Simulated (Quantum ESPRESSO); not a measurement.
# PtSe2 (Sudovikovite): what a setting does to the phonons, part 2 of 2

Which settings are enough for the phonons of PtSe2 (Sudovikovite)?

Quantum ESPRESSO 7.5; DFT LDA, scalar-relativistic, plane waves, JTH PAW pseudopotentials.

So far. Step 31 (Zone-centre response, k mesh 16×16×11): The highest optical mode lies at 221.1 cm⁻¹, +0.1 from the run before, and the lowest at 162.7 cm⁻¹. Step 32 (The series together: k divisions): The loosest runs are far off; in its optical modes the run next to the reference lies 0.38 cm⁻¹ from it. The relaxed cell has a = 3.744, c = 4.752 Å (conventional setting).

The database entry behind the starting cell has ideal inner coordinates that were not refined, so it need not match the best structure at ambient conditions.

### 40. Linear response at Γ, ecutrho 400 Ry

It starts from a fresh copy of the ground state of step 39.

ph.in

```
phonons
&INPUTPH
  prefix       = 'x'
  outdir       = './tmp'
  fildyn       = 's.dyn'
  tr2_ph       = 1.0d-18
  alpha_mix(1) = 0.4
  nmix_ph      = 8
/
0.000000000000 0.000000000000 0.000000000000
```

Run with:

```
> OMP_NUM_THREADS=1 mpirun -n 4 ph.x -nk 4 -in ph.in > ph.out
```

The job ended after 8 min (4 MPI ranks of Arm Neoverse V1, shared host).

The highest optical mode lies at 221.0 cm⁻¹, and the lowest at 163.0 cm⁻¹.

### 41. Ground state, ecutrho 480 Ry

scf.in

```
&CONTROL
  calculation = 'scf'
  prefix      = 'x'
  outdir      = './tmp'
  pseudo_dir  = './pseudo'
  tprnfor     = .true.
  tstress     = .true.
/
&SYSTEM
  ibrav       = 0
  nat         = 3
  ntyp        = 2
  ecutwfc     = 40.0
  ecutrho     = 480.0
  occupations = 'smearing'
  smearing    = 'mv'
  degauss     = 0.02
/
&ELECTRONS
  conv_thr         = 1.0d-12
  mixing_beta      = 0.7
  electron_maxstep = 100
/
ATOMIC_SPECIES
 Pt    195.0840  Pt.upf
 Se     78.9710  Se.upf
CELL_PARAMETERS angstrom
     3.744064687    0.000000000    0.000000000
    -1.872032344    3.242455132    0.000000000
     0.000000000    0.000000000    4.752239874
ATOMIC_POSITIONS crystal
 Pt     0.000000000   0.000000000   0.000000000
 Se     0.333333333   0.666666667   0.265737806
 Se     0.666666667   0.333333333   0.734262194
K_POINTS automatic
 12 12 8 0 0 0
```

Run with:

```
> OMP_NUM_THREADS=1 mpirun -n 4 pw.x -nk 4 -in scf.in > scf.out
```

The job ended after 27 s (4 MPI ranks; 1.8 min of CPU time).

### 42. Zone-centre response, ecutrho 480 Ry

It starts from a fresh copy of the ground state of step 41.

ph.in is that of step 40.

Run with:

```
> OMP_NUM_THREADS=1 mpirun -n 4 ph.x -nk 4 -in ph.in > ph.out
```

Wall time 8 min (4 MPI ranks); 32 min of CPU time.

The highest optical mode lies at 221.0 cm⁻¹, +0.0 from the run before, and the lowest at 163.0 cm⁻¹.

### 43. Ground state, conv_thr 0.0001 Ry

Edit scf.in of step 41 so:

```diff
@@ -13,3 +13,3 @@
   ecutwfc     = 40.0
-  ecutrho     = 480.0
+  ecutrho     = 200.0
   occupations = 'smearing'
@@ -19,3 +19,3 @@
 &ELECTRONS
-  conv_thr         = 1.0d-12
+  conv_thr         = 1.0d-04
   mixing_beta      = 0.7
```

Run with:

```
> OMP_NUM_THREADS=1 mpirun -n 4 pw.x -nk 4 -in scf.in > scf.out
```

It took 12 s on 4 MPI ranks; 46 s of CPU time.

### 44. Linear response at Γ, conv_thr 0.0001 Ry

A loose ground state leaves noise in the wavefunctions that the response inherits.

It starts from a fresh copy of the ground state of step 43.

ph.in is that of step 42.

Run with:

```
> OMP_NUM_THREADS=1 mpirun -n 4 ph.x -nk 4 -in ph.in > ph.out
```

Wall time 3.6 min (4 MPI ranks).

The run was cut off at its time limit.

### 45. Self-consistent run for the response, conv_thr 1e-06 Ry

Edit scf.in of step 43 so:

```diff
@@ -19,3 +19,3 @@
 &ELECTRONS
-  conv_thr         = 1.0d-04
+  conv_thr         = 1.0d-06
   mixing_beta      = 0.7
```

Run with:

```
> OMP_NUM_THREADS=1 mpirun -n 4 pw.x -nk 4 -in scf.in > scf.out
```

Run time: 17 s. Hardware: 4 MPI ranks; 66 s of CPU time.

### 46. Linear response at Γ, conv_thr 1e-06 Ry

It starts from a fresh copy of the ground state of step 45.

ph.in is that of step 44.

Run with:

```
> OMP_NUM_THREADS=1 mpirun -n 4 ph.x -nk 4 -in ph.in > ph.out
```

It took 4 min on 4 MPI ranks.

The run was cut off at its time limit.

### 47. Self-consistent run for the response, conv_thr 1e-08 Ry

Edit scf.in of step 45 so:

```diff
@@ -19,3 +19,3 @@
 &ELECTRONS
-  conv_thr         = 1.0d-06
+  conv_thr         = 1.0d-08
   mixing_beta      = 0.7
```

Run with:

```
> OMP_NUM_THREADS=1 mpirun -n 4 pw.x -nk 4 -in scf.in > scf.out
```

It took 19 s on 4 MPI ranks.

### 48. Linear response at Γ, conv_thr 1e-08 Ry

It starts from a fresh copy of the ground state of step 47.

ph.in is that of step 46.

Run with:

```
> OMP_NUM_THREADS=1 mpirun -n 4 ph.x -nk 4 -in ph.in > ph.out
```

Run time: 4.6 min. Hardware: 4 MPI ranks.

The run was cut off at its time limit.

### 49. Self-consistent run for the response, conv_thr 1e-10 Ry

Edit scf.in of step 47 so:

```diff
@@ -19,3 +19,3 @@
 &ELECTRONS
-  conv_thr         = 1.0d-08
+  conv_thr         = 1.0d-10
   mixing_beta      = 0.7
```

Run with:

```
> OMP_NUM_THREADS=1 mpirun -n 4 pw.x -nk 4 -in scf.in > scf.out
```

The job ended after 22 s (4 MPI ranks).

### 50. Linear response at Γ, conv_thr 1e-10 Ry

It starts from a fresh copy of the ground state of step 49.

ph.in is that of step 48.

Run with:

```
> OMP_NUM_THREADS=1 mpirun -n 4 ph.x -nk 4 -in ph.in > ph.out
```

The job ended after 5.7 min (4 MPI ranks).

The run was cut off at its time limit.

### 51. Self-consistent run for the response, conv_thr 1e-12 Ry

Edit scf.in of step 49 so:

```diff
@@ -19,3 +19,3 @@
 &ELECTRONS
-  conv_thr         = 1.0d-10
+  conv_thr         = 1.0d-12
   mixing_beta      = 0.7
```

Run with:

```
> OMP_NUM_THREADS=1 mpirun -n 4 pw.x -nk 4 -in scf.in > scf.out
```

The job ended after 24 s (4 MPI ranks; 95 s of CPU time).

### 52. Linear response at Γ, conv_thr 1e-12 Ry

It starts from a fresh copy of the ground state of step 51.

ph.in is that of step 50.

Run with:

```
> OMP_NUM_THREADS=1 mpirun -n 4 ph.x -nk 4 -in ph.in > ph.out
```

Elapsed: 7.5 min, on 4 MPI ranks.

The highest optical mode lies at 221.0 cm⁻¹, and the lowest at 163.0 cm⁻¹; 62 response iterations.

### 53. Zone-centre response, tr2_ph 1e-08

tr2_ph bounds the squared change of the induced potential; errors in the frequencies go with its root.

It starts from a fresh copy of the ground state of step 51.

Edit ph.in of step 52 so:

```diff
@@ -5,3 +5,3 @@
   fildyn       = 's.dyn'
-  tr2_ph       = 1.0d-18
+  tr2_ph       = 1.0d-08
   alpha_mix(1) = 0.4
```

It took 65 s on 4 MPI ranks.

The run was cut off at its time limit.

### 54. Linear response at Γ, tr2_ph 1e-10

It starts from a fresh copy of the ground state of step 51.

Edit ph.in of step 53 so:

```diff
@@ -5,3 +5,3 @@
   fildyn       = 's.dyn'
-  tr2_ph       = 1.0d-08
+  tr2_ph       = 1.0d-10
   alpha_mix(1) = 0.4
```

The job ended after 67 s (4 MPI ranks).

The run was cut off at its time limit.

### 55. Linear response at Γ, tr2_ph 1e-12

It starts from a fresh copy of the ground state of step 51.

Edit ph.in of step 54 so:

```diff
@@ -5,3 +5,3 @@
   fildyn       = 's.dyn'
-  tr2_ph       = 1.0d-10
+  tr2_ph       = 1.0d-12
   alpha_mix(1) = 0.4
```

Run time: 70 s. Hardware: 4 MPI ranks.

The run was cut off at its time limit.

### 56. Zone-centre response, tr2_ph 1e-14

It starts from a fresh copy of the ground state of step 51.

Edit ph.in of step 55 so:

```diff
@@ -5,3 +5,3 @@
   fildyn       = 's.dyn'
-  tr2_ph       = 1.0d-12
+  tr2_ph       = 1.0d-14
   alpha_mix(1) = 0.4
```

Run time: 73 s. Hardware: 4 MPI ranks.

The run was cut off at its time limit.

### 57. Linear response at Γ, tr2_ph 1e-16

It starts from a fresh copy of the ground state of step 51.

Edit ph.in of step 56 so:

```diff
@@ -5,3 +5,3 @@
   fildyn       = 's.dyn'
-  tr2_ph       = 1.0d-14
+  tr2_ph       = 1.0d-16
   alpha_mix(1) = 0.4
```

It took 78 s on 4 MPI ranks.

The run was cut off at its time limit.

### 58. Zone-centre response, tr2_ph 1e-18

It starts from a fresh copy of the ground state of step 51.

Edit ph.in of step 57 so:

```diff
@@ -5,3 +5,3 @@
   fildyn       = 's.dyn'
-  tr2_ph       = 1.0d-16
+  tr2_ph       = 1.0d-18
   alpha_mix(1) = 0.4
```

The job ended after 87 s (4 MPI ranks).

The run was cut off at its time limit.

### 59. Zone-centre response, tr2_ph 1e-20

It starts from a fresh copy of the ground state of step 51.

Edit ph.in of step 58 so:

```diff
@@ -5,3 +5,3 @@
   fildyn       = 's.dyn'
-  tr2_ph       = 1.0d-18
+  tr2_ph       = 1.0d-20
   alpha_mix(1) = 0.4
```

The job ended after 1.7 min (4 MPI ranks).

The run was cut off at its time limit.

### 60. What came out

| Quantity | Value |
| --- | --- |
| space group after relaxation | P-3m1 |
| volume per atom | 19.2 Å³ |
| highest optical zone-centre mode (no LO-TO term) | 221.0 cm⁻¹ |
| lowest optical zone-centre mode | 163.0 cm⁻¹ |
| imaginary optical modes at the zone centre (no q mesh in this session) | none |
| shift between the two tightest values of ecutwfc | 0.090 cm⁻¹ |
| shift between the two tightest values of k divisions | 0.38 cm⁻¹ |

**Reading.** The step to the tightest k divisions moves no mode (acoustic ones at Γ apart) by more than 0.40 cm⁻¹, and from k divisions 12 on these modes hold within 1 cm⁻¹ of the tightest run. Over the series in k divisions the highest listed mode runs from 221.0 to 272.1 cm⁻¹ and the CPU time spans a factor of 41. The step to the tightest ecutwfc moves no mode (acoustic ones at Γ apart) by more than 0.10 cm⁻¹, and from ecutwfc 26 Ry on these modes hold within 1 cm⁻¹ of the tightest run. Over the series in ecutwfc the highest listed mode runs from 220.9 to 232.4 cm⁻¹ and the CPU time spans a factor of 5.9. At the LDA level the optical modes of PtSe2 (Sudovikovite) at the zone centre run from 163 to 221 cm⁻¹. Loose values of k divisions turn the lowest mode imaginary, an artefact that vanishes at the tightest setting. Of the 6 optical modes, 3 are Raman active alone and 3 are infrared active alone; inversion symmetry keeps the two sets apart. These are harmonic frequencies at zero temperature: anharmonic shifts and linewidths and thermal expansion are left out. Spin-orbit coupling is left out, which can matter for the heavy elements here. In a metal the frequencies hang on the k mesh and the smearing, most of all near Kohn anomalies.

[Host names and launcher messages were left out of these logs when they were recorded.]

[Logs are printed without paths, hosts, clocks, repeated set-up lines and the standing remarks that a program may print on its own settings, such as how far it seeks lower states.]

[Hosts, paths, dates, database ids (printed as entryN), source tags and the programs' standing remarks are cut or masked in the printed files.]
